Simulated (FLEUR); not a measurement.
# CeAs: which magnetic order is lowest, part 3 of 3

Does CeAs prefer parallel or opposed moments?

FLEUR MaX-R8.1; PBE with U = 6.7 eV, J = 0.7 eV on Ce f; all-electron FLAPW, Dirac cores, scalar-relativistic bands.

So far, largest spin moment in the muffin-tin sphere (μB): step 2 (order 1, typed as ferro +) 1.00; step 3 (order 2, typed as antiferro q=(0,1/2,1/2) +-) 1.01; step 4 (order 3, typed as antiferro q=(0,0,1/2) +-) 1.01.

## Step 5: An attempt with other settings

A slip in the input shows what the program catches and what it lets pass.

Input file inp.xml:

```
<?xml version="1.0" encoding="UTF-8" standalone="no"?>
<fleurInput fleurInputVersion="0.39">
   <comment>
      CeAs
   </comment>
   <calculationSetup>
      <cutoffs Kmax="3.6" Gmax="10.8" GmaxXC="10.8" numbands="0"/>
      <scfLoop itmax="50" minDistance="0.0001" maxIterBroyd="15" imix="Anderson" alpha="0.05" precondParam="0.0" spinf="2.0" sdNocoIR="T"/>
      <coreElectrons ctail="T" frcor="F" kcrel="0" coretail_lmax="0"/>
      <xcFunctional name="pbe" relativisticCorrections="F"/>
      <magnetism jspins="2"/>
      <soc l_soc="F" theta="0.0" phi="0.0" spav="F"/>
      <expertModes spex="0" secvar="F"/>
      <geometryOptimization l_f="F" forcealpha="1.0" forcemix="BFGS" epsdisp="0.00001" epsforce="0.00001"/>
      <ldaU l_linMix="F" mixParam="0.05" spinf="1.0"/>
   </calculationSetup>
   <cell>
      <bzIntegration valenceElectrons="25.0" mode="hist" fermiSmearingEnergy="0.00183747">
         <kPointListSelection listName="default-1"/>
         <xi:include xmlns:xi="http://www.w3.org/2001/XInclude" href="kpts.xml"> </xi:include>
      </bzIntegration>
      <xi:include xmlns:xi="http://www.w3.org/2001/XInclude" href="sym.xml"> </xi:include>
      <bulkLattice scale="1.0">
         <bravaisMatrix>
            <row-1>    0.0000000000000000     5.7258701575379991     5.7258701575379991</row-1>
            <row-2>    5.7258701575379991     0.0000000000000000     5.7258701575379991</row-2>
            <row-3>    5.7258701575379991     5.7258701575379991     0.0000000000000000</row-3>
         </bravaisMatrix>
      </bulkLattice>
   </cell>
   <atomSpecies>
      <species name="Cerium (Ce1.001" element="Ce" atomicNumber="58">
         <mtSphere radius="2.79" gridPoints="923" logIncrement="0.014"/>
         <atomicCutoffs lmax="10" lnonsphr="8"/>
         <electronConfig flipSpins="F">
            <coreConfig>(1s1/2) (2s1/2) (2p1/2) (2p3/2) (3s1/2) (3p1/2) (3p3/2) (4s1/2) (3d3/2) (3d5/2) (4p1/2) (4p3/2) (4d3/2) (4d5/2)</coreConfig>
            <valenceConfig>(5s1/2) (5p1/2) (5p3/2) (6s1/2) (5d3/2) (5d5/2) (4f5/2) (4f7/2)</valenceConfig>
            <stateOccupation state="(5d3/2)" spinUp="0.2" spinDown="0.2"/>
            <stateOccupation state="(5d5/2)" spinUp="0.3005" spinDown="0.2995"/>
            <stateOccupation state="(4f5/2)" spinUp="0.4285714285714" spinDown="0.0"/>
            <stateOccupation state="(4f7/2)" spinUp="0.5714285714286" spinDown="0.0"/>
         </electronConfig>
         <energyParameters s="6" p="6" d="5" f="4"/>
         <ldaU l="3" U="6.7" J="0.7" l_amf="F"/>
         <lo type="SCLO" l="0" n="5" eDeriv="0"/>
         <lo type="SCLO" l="1" n="5" eDeriv="0"/>
      </species>
      <species name="Arsenic (As)" element="As" atomicNumber="33">
         <mtSphere radius="2.79" gridPoints="923" logIncrement="0.014"/>
         <atomicCutoffs lmax="10" lnonsphr="8"/>
         <electronConfig flipSpins="F">
            <coreConfig>(1s1/2) (2s1/2) (2p1/2) (2p3/2) (3s1/2) (3p1/2) (3p3/2)</coreConfig>
            <valenceConfig>(4s1/2) (3d3/2) (3d5/2) (4p1/2) (4p3/2)</valenceConfig>
            <stateOccupation state="(4p1/2)" spinUp="0.500000" spinDown="0.500000"/>
            <stateOccupation state="(4p3/2)" spinUp="1.000000" spinDown="1.000000"/>
         </electronConfig>
         <energyParameters s="4" p="4" d="3" f="4"/>
      </species>
   </atomSpecies>
   <atomGroups>
      <atomGroup species="Cerium (Ce1.001">
         <relPos label="                   1">.0000000000 .0000000000 .0000000000</relPos>
         <force calculate="T" relaxXYZ="TTT"/>
      </atomGroup>
      <atomGroup species="Arsenic (As)">
         <relPos label="                   2">1.000/2.000 1.000/2.000 1.000/2.000</relPos>
         <force calculate="T" relaxXYZ="TTT"/>
      </atomGroup>
   </atomGroups>
   <output dos="F" band="F" slice="F">
      <bandDOS minEnergy="-.5*Htr" maxEnergy="0.5*Htr" sigma="0.015" storeEVData="T"/>
      <plotting iplot="0" polar="F">
         <plot TwoD="T" vec1="  1.0  0.0  0.0" vec2="  0.0  1.0  0.0" vec3="  0.0  0.0  1.0" zero="  0.0  0.0  0.0" file="plot"/>
      </plotting>
      <moessbauerParams electricFieldGradient="F" isomerShift="F" coreHyperfine="F" valenceHyperfine="F"/>
   </output>
</fleurInput>
```

Input file crystal.txt:

```
CeAs
&input film=F cartesian=F /
0.00000000000  3.03000000000  3.03000000000
3.03000000000  0.00000000000  3.03000000000
3.03000000000  3.03000000000  0.00000000000
1.8897261246
1.0 1.0 1.0

2
58 0.00000000000  0.00000000000  0.00000000000 : 1.001
33 0.50000000000  0.50000000000  0.50000000000

&kpt div1=6 div2=6 div3=6 gamma=T /
```

On the command line:

```
$ OMP_NUM_THREADS=1 inpgen -f crystal.txt > inpgen.log  # inp.xml is then edited as shown
$ OMP_NUM_THREADS=1 mpirun -n 4 fleur_MPI > fleur.log
```

What it wrote:

```text
[banner, memory and clock lines left out]
Welcome to FLEUR        (www.flapw.de)
      MaX-Release 8.1          (www.max-centre.eu)

 ========== k-point set info ==========
 Selected k-point list: default-1
 k-point list type: mesh
 6 x 6 x 6
 Number of k points: 16

 ------------Calculation Setup---------------------------
 Number of PE/node        :            4
 Number of OMP-threads    :            1
 k-points in parallel     :            4
 pe's per k-point         :            1
 No of k-point loops      :            4
 Eigenvalue solver        :       lapack
 Number of basis functions:          319
 Approximate size of matrices (H+S) per k-point:         0.002 GB
************FLEUR-Warning*****************
Error message: Starting density not charge neutral
Error occurred in subroutine: stden.f90
Hint: Your electronic configuration might be broken
Error from PE:0/4
*****************************************
Warnings not ignored. To make the warning nonfatal create a file 'JUDFT_WARN_ONLY' in the working directory or start FLEUR with the -warn_only command line option.
Memory (rank 0): 0.031 GB (peak 0.032 GB)
```

Elapsed: 3 s, on 4 MPI ranks of Arm Neoverse V1, shared host; peak memory 0.12 GiB.

The run ended with an error.

The program's message: “Starting density not charge neutral”

The fault in the input: two valence electrons too few.

valenceElectrons must match the valence configurations of all atoms.

## Step 6: Ranking

Free energies are divided by the number of seeded atoms, so that cells of unlike size compare. Wavevectors q in the names are fractions of the primitive cell's reciprocal vectors.

Orders:

```tsv
start	final state	typed order kept	energy over the lowest (meV a seeded atom)	largest sphere moment (μB)	net moment (μB a primitive cell)	mesh matched	CPU time (s)
ferro +	ferromagnetic	yes	0.429	1.003	1.015	yes	53.3
antiferro q=(0,1/2,1/2) +-	antiferromagnetic	yes	0	1.008	0	yes	322.3
antiferro q=(0,0,1/2) +-	antiferromagnetic	yes	0.1052	1.01	0	yes	406.1
```

## Step 7: Spin–orbit coupling, moments along [001]

Spin–orbit coupling ties the spins to the lattice and lets orbital moments form.

A new self-consistent run of the start antiferro q=(0,1/2,1/2) +-, with the moments along z. Here n_mmp_mat seeds f states of whole m by Hund's three rules. The k list default-1 (kpts.xml, not shown) is a Γ-centred 6×3×6 mesh.

Input file inp.xml:

```
<?xml version="1.0" encoding="UTF-8" standalone="no"?>
<fleurInput fleurInputVersion="0.39">
   <comment>
      CeAs
   </comment>
   <calculationSetup>
      <cutoffs Kmax="3.6" Gmax="10.8" GmaxXC="10.8" numbands="134"/>
      <scfLoop itmax="130" minDistance="0.0001" maxIterBroyd="15" imix="Anderson" alpha="0.05" precondParam="0.0" spinf="2.0" sdNocoIR="T"/>
      <coreElectrons ctail="T" frcor="F" kcrel="0" coretail_lmax="0"/>
      <xcFunctional name="pbe" relativisticCorrections="F"/>
      <magnetism jspins="2"/>
      <soc l_soc="T" theta="0.0" phi="0.0" spav="F"/>
      <expertModes spex="0" secvar="F"/>
      <geometryOptimization l_f="F" forcealpha="1.0" forcemix="BFGS" epsdisp="0.00001" epsforce="0.00001"/>
      <ldaU l_linMix="F" mixParam="0.05" spinf="1.0"/>
   </calculationSetup>
   <cell>
      <bzIntegration valenceElectrons="54.0" mode="hist" fermiSmearingEnergy="0.00183747">
         <kPointListSelection listName="default-1"/>
         <xi:include xmlns:xi="http://www.w3.org/2001/XInclude" href="kpts.xml"> </xi:include>
      </bzIntegration>
      <xi:include xmlns:xi="http://www.w3.org/2001/XInclude" href="sym.xml"> </xi:include>
      <bulkLattice scale="1.0">
         <bravaisMatrix>
            <row-1>    0.0000000000000000     5.7258701575379991     5.7258701575379991</row-1>
            <row-2>   11.4517403150759982     0.0000000000000000    11.4517403150759982</row-2>
            <row-3>   11.4517403150759982     5.7258701575379991     5.7258701575379991</row-3>
         </bravaisMatrix>
      </bulkLattice>
   </cell>
   <atomSpecies>
      <species name="Cerium (Ce1.001" element="Ce" atomicNumber="58">
         <mtSphere radius="2.79" gridPoints="923" logIncrement="0.014"/>
         <atomicCutoffs lmax="10" lnonsphr="8"/>
         <electronConfig flipSpins="F">
            <coreConfig>(1s1/2) (2s1/2) (2p1/2) (2p3/2) (3s1/2) (3p1/2) (3p3/2) (4s1/2) (3d3/2) (3d5/2) (4p1/2) (4p3/2) (4d3/2) (4d5/2)</coreConfig>
            <valenceConfig>(5s1/2) (5p1/2) (5p3/2) (6s1/2) (5d3/2) (5d5/2) (4f5/2) (4f7/2)</valenceConfig>
            <stateOccupation state="(5d3/2)" spinUp="0.2" spinDown="0.2"/>
            <stateOccupation state="(5d5/2)" spinUp="0.3005" spinDown="0.2995"/>
            <stateOccupation state="(4f5/2)" spinUp="0.4285714285714" spinDown="0.0"/>
            <stateOccupation state="(4f7/2)" spinUp="0.5714285714286" spinDown="0.0"/>
         </electronConfig>
         <energyParameters s="6" p="6" d="5" f="4"/>
         <ldaU l="3" U="6.7" J="0.7" l_amf="F"/>
         <lo type="SCLO" l="0" n="5" eDeriv="0"/>
         <lo type="SCLO" l="1" n="5" eDeriv="0"/>
      </species>
      <species name="Cerium (Ce-1.001" element="Ce" atomicNumber="58">
         <mtSphere radius="2.79" gridPoints="923" logIncrement="0.014"/>
         <atomicCutoffs lmax="10" lnonsphr="8"/>
         <electronConfig flipSpins="F">
            <coreConfig>(1s1/2) (2s1/2) (2p1/2) (2p3/2) (3s1/2) (3p1/2) (3p3/2) (4s1/2) (3d3/2) (3d5/2) (4p1/2) (4p3/2) (4d3/2) (4d5/2)</coreConfig>
            <valenceConfig>(5s1/2) (5p1/2) (5p3/2) (6s1/2) (5d3/2) (5d5/2) (4f5/2) (4f7/2)</valenceConfig>
            <stateOccupation state="(5d3/2)" spinUp="0.2" spinDown="0.2"/>
            <stateOccupation state="(5d5/2)" spinUp="0.2995" spinDown="0.3005"/>
            <stateOccupation state="(4f5/2)" spinUp="0.0" spinDown="0.4285714285714"/>
            <stateOccupation state="(4f7/2)" spinUp="0.0" spinDown="0.5714285714286"/>
         </electronConfig>
         <energyParameters s="6" p="6" d="5" f="4"/>
         <ldaU l="3" U="6.7" J="0.7" l_amf="F"/>
         <lo type="SCLO" l="0" n="5" eDeriv="0"/>
         <lo type="SCLO" l="1" n="5" eDeriv="0"/>
      </species>
      <species name="Arsenic (As)" element="As" atomicNumber="33">
         <mtSphere radius="2.79" gridPoints="923" logIncrement="0.014"/>
         <atomicCutoffs lmax="10" lnonsphr="8"/>
         <electronConfig flipSpins="F">
            <coreConfig>(1s1/2) (2s1/2) (2p1/2) (2p3/2) (3s1/2) (3p1/2) (3p3/2)</coreConfig>
            <valenceConfig>(4s1/2) (3d3/2) (3d5/2) (4p1/2) (4p3/2)</valenceConfig>
            <stateOccupation state="(4p1/2)" spinUp="0.500000" spinDown="0.500000"/>
            <stateOccupation state="(4p3/2)" spinUp="1.000000" spinDown="1.000000"/>
         </electronConfig>
         <energyParameters s="4" p="4" d="3" f="4"/>
      </species>
   </atomSpecies>
   <atomGroups>
      <atomGroup species="Cerium (Ce1.001">
         <relPos label="                   1">.0000000000 .0000000000 .0000000000</relPos>
         <force calculate="T" relaxXYZ="TTT"/>
      </atomGroup>
      <atomGroup species="Cerium (Ce-1.001">
         <relPos label="                   2">.0000000000 1.000/2.000 .0000000000</relPos>
         <force calculate="T" relaxXYZ="TTT"/>
      </atomGroup>
      <atomGroup species="Arsenic (As)">
         <relPos label="                   3">1.000/2.000 .0000000000 1.000/2.000</relPos>
         <force calculate="T" relaxXYZ="TTT"/>
      </atomGroup>
      <atomGroup species="Arsenic (As)">
         <relPos label="                   4">1.000/2.000 1.000/2.000 1.000/2.000</relPos>
         <force calculate="T" relaxXYZ="TTT"/>
      </atomGroup>
   </atomGroups>
   <output dos="F" band="F" slice="F">
      <bandDOS minEnergy="-.5*Htr" maxEnergy="0.5*Htr" sigma="0.015" storeEVData="T"/>
      <plotting iplot="0" polar="F">
         <plot TwoD="T" vec1="  1.0  0.0  0.0" vec2="  0.0  1.0  0.0" vec3="  0.0  0.0  1.0" zero="  0.0  0.0  0.0" file="plot"/>
      </plotting>
      <moessbauerParams electricFieldGradient="F" isomerShift="F" coreHyperfine="F" valenceHyperfine="F"/>
   </output>
</fleurInput>
```

Input file crystal.txt:

```
CeAs
&input film=F cartesian=F /
0.00000000000  3.03000000000  3.03000000000
6.06000000000  0.00000000000  6.06000000000
6.06000000000  3.03000000000  3.03000000000
1.8897261246
1.0 1.0 1.0

4
58 0.00000000000  0.00000000000  0.00000000000 : 1.001
58 0.00000000000  0.50000000000  0.00000000000 : -1.001
33 0.50000000000  0.00000000000  0.50000000000
33 0.50000000000  0.50000000000  0.50000000000

&soc 0.0000000 0.0000000 /
&kpt div1=6 div2=3 div3=6 gamma=T /
```

What it wrote:

```text
[banner, memory and clock lines left out]
Welcome to FLEUR        (www.flapw.de)
      MaX-Release 8.1          (www.max-centre.eu)

 ========== k-point set info ==========
 Selected k-point list: default-1
 k-point list type: mesh
 6 x 3 x 6
 Number of k points: 56

 [... set-up left out ...]
 Iteration:     1   Distance:      13.45720070 me/bohr^3
 Iteration:     2   Distance:      12.70355715 me/bohr^3
 Iteration:     3   Distance:       4.93393416 me/bohr^3
 Iteration:     4   Distance:       2.56897270 me/bohr^3
 Iteration:     5   Distance:       1.44237469 me/bohr^3
 Iteration:     6   Distance:       0.44944822 me/bohr^3
 Iteration:     7   Distance:       0.25646315 me/bohr^3
 Iteration:     8   Distance:       0.09780587 me/bohr^3
 Iteration:     9   Distance:       0.11133800 me/bohr^3
 Iteration:    10   Distance:       0.12917444 me/bohr^3
 Iteration:    11   Distance:       0.12574715 me/bohr^3
 Iteration:    12   Distance:       0.04095042 me/bohr^3
 Iteration:    13   Distance:       0.01494966 me/bohr^3
 Iteration:    14   Distance:       0.01384820 me/bohr^3
[... lines left out ...]
 Iteration:    20   Distance:       0.00135340 me/bohr^3
 Iteration:    21   Distance:       0.00114702 me/bohr^3
 Iteration:    22   Distance:       0.00022972 me/bohr^3
 Iteration:    23   Distance:       0.00022705 me/bohr^3
 Iteration:    24   Distance:       0.00022569 me/bohr^3
 Iteration:    25   Distance:       0.00025017 me/bohr^3
 Iteration:    26   Distance:       0.00008893 me/bohr^3

 ********************************************************************
 Run finished successfully
 Stop message:
   all done
 ********************************************************************

--- out.xml (last complete iteration) ---
<iteration numberForCurrentRun="   26" overallNumber="   26">
         [... left out ...]
         <bandgap value="0.0478409775" units="eV"/>
         <sumValenceSingleParticleEnergies value="-23.4807823723" units="Htr"/>
         <FermiEnergy value="0.3127372512" units="Htr"/>
         [... left out ...]
         <magneticMomentsInMTSpheres units="muBohr">
            <globalMagMoment atomType="1" vec="0.00000   0.00000   0.99136"/>
            <globalMagMoment atomType="2" vec="0.00000   0.00000  -0.99136"/>
            <globalMagMoment atomType="3" vec="0.00000   0.00000   0.00551"/>
            <globalMagMoment atomType="4" vec="0.00000   0.00000  -0.00551"/>
         </magneticMomentsInMTSpheres>
         <orbitalMomentsInMTSpheres units="muBohr">
            <globalMagMoment atomType="1" vec="0.00000   0.00000  -2.89347"/>
            <globalMagMoment atomType="2" vec="0.00000   0.00000   2.89347"/>
            <globalMagMoment atomType="3" vec="0.00000   0.00000  -0.00034"/>
            <globalMagMoment atomType="4" vec="0.00000   0.00000   0.00034"/>
         </orbitalMomentsInMTSpheres>
         [... left out ...]
         <totalEnergy value="   -22253.0677488467" units="Htr">
            <sumOfEigenvalues value="   -13543.3510656038">
               <coreElectrons value="-13519.8702832314"/>
               <valenceElectrons value="-23.4807823723"/>
            </sumOfEigenvalues>
         [... left out ...]
            <freeEnergy value="-22253.0679422760"/>
            <extrapolationTo0K value="-22253.0678455614"/>
         </totalEnergy>
         [... left out ...]
         <ldaUDensityMatrixConvergence>
            <distance spin="1" distance="0.000004"/>
            <distance spin="2" distance="0.000005"/>
         </ldaUDensityMatrixConvergence>
         <densityConvergence units="me/bohr^3">
            <chargeDensity spin="1" distance="0.0000572902"/>
            <chargeDensity spin="2" distance="0.0000668435"/>
            <overallChargeDensity distance="0.0000871310"/>
            <spinDensity distance="0.0000889305"/>
         </densityConvergence>
      </iteration>
```

Run time: 9.6 min. Hardware: 4 MPI ranks; peak memory 0.94 GiB.

Spin moment in the muffin-tin sphere by atom:

```tsv
atom	spin moment in the muffin-tin sphere (μB)
Ce1	0.991
Ce2	-0.991
As3	0.005
As4	-0.005
```

This step gave:

```yaml
free_energy: -605536.8269 eV
program_s_band_gap_on_this_mesh_in_a_metal_only_a_level_spacing: 0.04784 eV
magnetization: 0 μB
final_state: antiferromagnetic
orbital_moment_along_the_spin: -2.893 μB
```

Orbital moment in the sphere, along the spin axis by atom:

```tsv
atom	orbital moment in the sphere, along the spin axis (μB)
Ce1	-2.89
Ce2	2.89
As3	0.00
As4	0.00
```

## Step 8: Summary of results

| Quantity | Value |
| --- | --- |
| lowest state found | antiferromagnetic (typed antiferro q=(0,1/2,1/2) +-) |
| largest site spin moment | 1.01 μB |
| next finished state | antiferromagnetic, 0.105 meV a seeded atom higher |
| orbital moment on the atom of largest spin, along its spin (spin–orbit run) | -2.89 μB |
| spin plus orbital moment | Ce 1.90 μB |

What this shows: The lowest state found is antiferromagnetic, reached from the start antiferro q=(0,1/2,1/2) +-, with moments up to 1.01 μB. The two lowest states lie so close that the mesh, the functional or spin–orbit coupling could swap them. The orbital moment is antiparallel to the spin, as Hund's third rule has it for a shell under half filled. The f shell was seeded by Hund's rules, so the run need not end in the lowest state; crystal-field states that mix several m can carry less. Only 3 starts were tried; other patterns of signs, canted and longer-period orders were not. Open f shells have many stationary orbital fillings, so the state need not be the lowest, and spin-only moments miss the orbital part.

[Logs and program files are shortened in this print: banners, set-up blocks, solver, clock and traceback lines can be left out without a mark of their own.]

[Logs are printed without paths, hosts, clocks, repeated set-up lines and the standing remarks that a program may print on its own settings, such as how far it seeks lower states.]

[Hosts, paths, dates, database ids (printed as entryN), source tags and the programs' standing remarks are cut or masked in the printed files.]

[Where a cell is said to come from a database of computed structures, the database is the Materials Project.]
